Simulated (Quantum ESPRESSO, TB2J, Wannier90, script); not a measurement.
# TB2J couplings of FeB against self-consistent energies, part 2 of 2

Aim: exchange couplings of FeB from a Wannier model, and a test of them on the energies of other orders.

Quantum ESPRESSO, Wannier90 and TB2J; PBE, plane waves, collinear spins.

So far. Step 2 (The magnetic state): The run ends ferromagnetic, in the typed pattern.

## 7. Couplings by TB2J, mesh 9×9×9

TB2J builds Green's functions from the two spin models and rotates the on-site exchange splitting of each magnetic atom.

Command:

```bash
> OMP_NUM_THREADS=1 wann2J.py --posfile POSCAR --efermi 18.4517 --kmesh 9 9 9 --elements Fe --prefix_up w_up --prefix_down w_dn --emin -15.2 --nz 60 --rcut 8 --np 1 --output_path TB2J_results > tb2j.out
```

Numbers of over 12 decimals in the logs are rounded to 6 here.

Output:

```text
TB2J version 0.9.22
Copyright (C) 2018-2026  TB2J group.
This software is distributed with the 2-Clause BSD License, without any warranty. For more details, see the LICENSE file delivered with this software.
Reading atomic structure from file ./POSCAR.
Reading Wannier90 hamiltonian: spin up.
Reading Wannier90 hamiltonian: spin down.
Starting to calculate exchange.
Using CPU for calculation.
starting to prepare eigenvalues and eigenvectors for 729 k-points...
Finished preparing eigenvalues and eigenvectors.
starting to prepare eigenvalues and eigenvectors for 729 k-points...
Finished preparing eigenvalues and eigenvectors.
A gap is found at -14.465953, set emin to it.
Green's function Calculation started.
All calculation finished. The results are in TB2J_results directory.
```

The first shells (meV; mean, least and largest); the sums below use all pairs:

```
 pair  distance (Å)  pairs     mean    least  largest
Fe-Fe         2.596      8     7.51     7.48     7.53
Fe-Fe         2.650      4     6.92     6.91     6.93
Fe-Fe         2.905      4     6.86     6.86     6.86
Fe-Fe         2.921      4     10.4     10.4     10.4
Fe-Fe         3.932      8    -2.15    -2.18    -2.12
Fe-Fe         4.061      8    -1.13    -1.14    -1.13
Fe-Fe         4.119      8  -0.0746  -0.0746  -0.0745
Fe-Fe         4.860      8    0.098   0.0918    0.104
```

## 8. Order with parallel moments ++

Each order is converged on its own, with no rigid moments, to test what the couplings predict.

File order.in:

```
&control
  calculation = 'scf', prefix = 'w', outdir = './tmp', pseudo_dir = './pseudo'
/
&system
  ibrav = 0, nat = 4, ntyp = 2
  ecutwfc = 77
  occupations = 'smearing', smearing = 'fd', degauss = 0.003675
  nspin = 2
  starting_magnetization(1) = 0.262
/
&electrons
  conv_thr = 1e-07, mixing_beta = 0.25, mixing_mode = 'local-TF', electron_maxstep = 100
/
CELL_PARAMETERS angstrom
 1.45245122 -3.79189529 0.00000000
 1.45245122 3.79189529 0.00000000
 0.00000000 0.00000000 2.92077102
ATOMIC_SPECIES
 Fe 1.0 Fe.upf
 B 1.0 B.upf
ATOMIC_POSITIONS crystal
 Fe 0.85423014 0.14576986 0.75000000
 Fe 0.14576986 0.85423014 0.25000000
 B 0.56660974 0.43339026 0.75000000
 B 0.43339026 0.56660974 0.25000000
K_POINTS automatic
 11 11 10 0 0 0
```

Command:

```bash
> OMP_NUM_THREADS=1 mpirun -n 4 pw.x -nk 4 -in order.in > order.out
```

Output:

```text
[excerpt: banner, timings and solver notes left out]
[banner, memory and clock lines left out]
     bravais-lattice index     =            0
     lattice parameter (alat)  =       7.6733  a.u.
     unit-cell volume          =     217.1111 (a.u.)^3
     number of atoms/cell      =            4
     number of atomic types    =            2
     number of electrons       =        38.00
[...]
xc contribution           =     -76.20022921 Ry
     ewald contribution        =    -348.78975080 Ry
     total magnetization       =     3.25 Bohr mag/cell
     absolute magnetization    =     3.64 Bohr mag/cell
     convergence has been achieved in  16 iterations
     XML data file, charge density, pseudopotentials, collected wavefunctions
                                        0.00s GPU  (    5685 calls)
                                        0.00s GPU  (    5685 calls)
[key lines of the parts left out:]
!    total energy              =    -513.21678468 Ry
the Fermi energy is    18.4658 ev
```

It took 2.8 min on 4 MPI ranks; 11 min of CPU time.

The typed signs were kept, and the largest moment is 1.65 μB.

## 9. Order antiferro +−

The next order is run with the same settings on a mesh of roughly like spacing.

order.in: that of step 8 with these lines changed.

```diff
@@ -4,3 +4,3 @@
 &system
-  ibrav = 0, nat = 4, ntyp = 2
+  ibrav = 0, nat = 4, ntyp = 3
   ecutwfc = 77
@@ -9,2 +9,3 @@
   starting_magnetization(1) = 0.262
+  starting_magnetization(2) = -0.262
 /
@@ -18,7 +19,8 @@
 ATOMIC_SPECIES
- Fe 1.0 Fe.upf
+ Fe1 1.0 Fe.upf
+ Fe2 1.0 Fe.upf
  B 1.0 B.upf
 ATOMIC_POSITIONS crystal
- Fe 0.85423014 0.14576986 0.75000000
- Fe 0.14576986 0.85423014 0.25000000
+ Fe1 0.85423014 0.14576986 0.75000000
+ Fe2 0.14576986 0.85423014 0.25000000
  B 0.56660974 0.43339026 0.75000000
```

Output:

```text
[excerpt: banner, timings and solver notes left out]
[banner, memory and clock lines left out]
     bravais-lattice index     =            0
     lattice parameter (alat)  =       7.6733  a.u.
     unit-cell volume          =     217.1111 (a.u.)^3
     number of atoms/cell      =            4
     number of atomic types    =            3
     number of electrons       =        38.00
[...]
xc contribution           =     -76.15374049 Ry
     ewald contribution        =    -348.78975080 Ry
     total magnetization       =    -0.00 Bohr mag/cell
     absolute magnetization    =     2.88 Bohr mag/cell
     convergence has been achieved in  16 iterations
     XML data file, charge density, pseudopotentials, collected wavefunctions
                                        0.00s GPU  (    6668 calls)
                                        0.00s GPU  (    6668 calls)
[key lines of the parts left out:]
!    total energy              =    -513.20391974 Ry
the Fermi energy is    18.1971 ev
```

It took 2.9 min on 4 MPI ranks.

The typed signs were kept, and the largest moment is 1.31 μB.

## 10. Prediction against energy

With E = −Σ J e·e over ordered pairs, the couplings give each order's energy by summing J times the product of the signs. Wavevectors q are fractions of the reciprocal vectors of the primitive cell. Both columns are counted from the first order, in meV a magnetic atom.

```
       order  largest moment (μB)  self-consistent  from the couplings
    ferro ++                 1.65              0.0                 0.0
antiferro +−                 1.31             87.5                95.9
```

## 11. Results

```yaml
energy_of_antiferro_above_the_first_order: 87.5 meV self-consistent, 95.9 meV from the couplings
```

What this shows: For antiferro +− the couplings predict 95.9 meV and the self-consistent runs give 87.5 meV, a ratio of 1.10. The moment changes from 1.65 to 1.31 μB, so the two orders aren't linked by a rigid rotation alone. Of the orders run, ferro ++ lies lowest. The couplings were taken on one mesh alone. The couplings reach to 7.6 Å, describe small rotations about one state, and rest on the on-site splitting alone; TB2J also has known faults with misplaced Wannier centres. Not compared: antiferro q=(0,1/2,1/2) +−+− (stopped at its time limit). Further orders were not tried. The cell comes from a database of computed structures and need not be a phase that has been made.

[Logs and program files are shortened in this print: banners, set-up blocks, solver, clock and traceback lines can be left out without a mark of their own.]

[Logs are printed without paths, hosts, clocks, repeated set-up lines and the standing remarks that a program may print on its own settings, such as how far it seeks lower states.]

[Hosts, paths, dates, database ids (printed as entryN), source tags and the programs' standing remarks are cut or masked in the printed files.]

[Where a cell is said to come from a database of computed structures, the database is the Materials Project.]

[Lattice constants of own cells that a recipe calls measured were typed without a cited source.]

[This study's Quantum ESPRESSO runs used version 7.5.]
